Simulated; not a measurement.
Records of electronic-structure calculations. Some values are withheld and marked by numbers in brackets.

**The (110) face of fcc Au (8-atom slab): surface electronic structure**

The cell holds 8 atoms: 8 Au. Cell: a = 4.070 Å, b = 2.878 Å, c = 26.073 Å, α = 90.0°, β = 90.0°, γ = 90.0°. It derives from Au. How the cell was made: stoichiometric; both faces alike.; then relaxed. Regions: L1, 1 atom (1 Au); L2, 1 atom (1 Au); L3, 1 atom (1 Au); mid, 2 atoms (2 Au); rest, 3 atoms (3 Au). Vacuum lies along c.

| Property | Result |
| --- | --- |
| method | DFT, PBEsol, plane-wave PAW, scalar-relativistic; PAW set soft_1 |
| program | unnamed code |
| settings of one run | cutoff 420 eV, 10×14×1 k-mesh, Fermi-Dirac occupations, smearing width 0.05 eV, photon energies (21.2, 40.8, 250, 1486.7, 9251.7) eV, gaussian fwhm 0.6 eV, lorentzian fwhm at zero 0.1 eV, lorentzian slope 0.03 eV per eV, sample temperature 300 K, light unpolarised, analyser angle 54.7 deg from the beam (unpolarised) or the polarisation (linear), emission gaussian fwhm 0.5 eV, emission angle 75 deg from the normal, DOS method Gaussian, spectral half width 0.15 eV, supercell matrix ([1, 0, 0], [0, 1, 0], [0, 0, 1]), primitive lattice ([4.07, 0.0, 0.0], [0.0, 2.877925, 0.0], [0.0, 0.0, 26.072736]) Å, paw, PAW set soft 1 |
| cost | 2 runs, 46 s in all on 8 threads of Arm Neoverse V1, shared host (the runs of this entry) |
| notes | The program’s warnings: xc potential rough in thin density. Spin–orbit coupling is left out, which matters for the heavy atoms here. |
| work function | [1] |
| Au 5d centre of the filled part above −10 eV, from the plotted curve, middle | -4.10 eV |
| Au 5d centre of the filled part above −10 eV, from the plotted curve, layer 1 | -3.43 eV |
| Au 5d centre of the filled part above −10 eV, from the plotted curve, layer 3 | -4.05 eV |

**Question.** What are the withheld values?

[1] work function (Au): 5.11 eV. The Fermi level of the (110) face of fcc Au (8-atom slab) lies 5.11 eV below the vacuum.

[Hosts, paths, dates, database ids (printed as entryN), source tags and the programs' standing remarks are cut or masked in the printed files.]

[Maps of the electrostatic potential energy from the program leave out the sawtooth potential of an applied field or a dipole correction, so their vacuum need not be flat; work functions include it.]
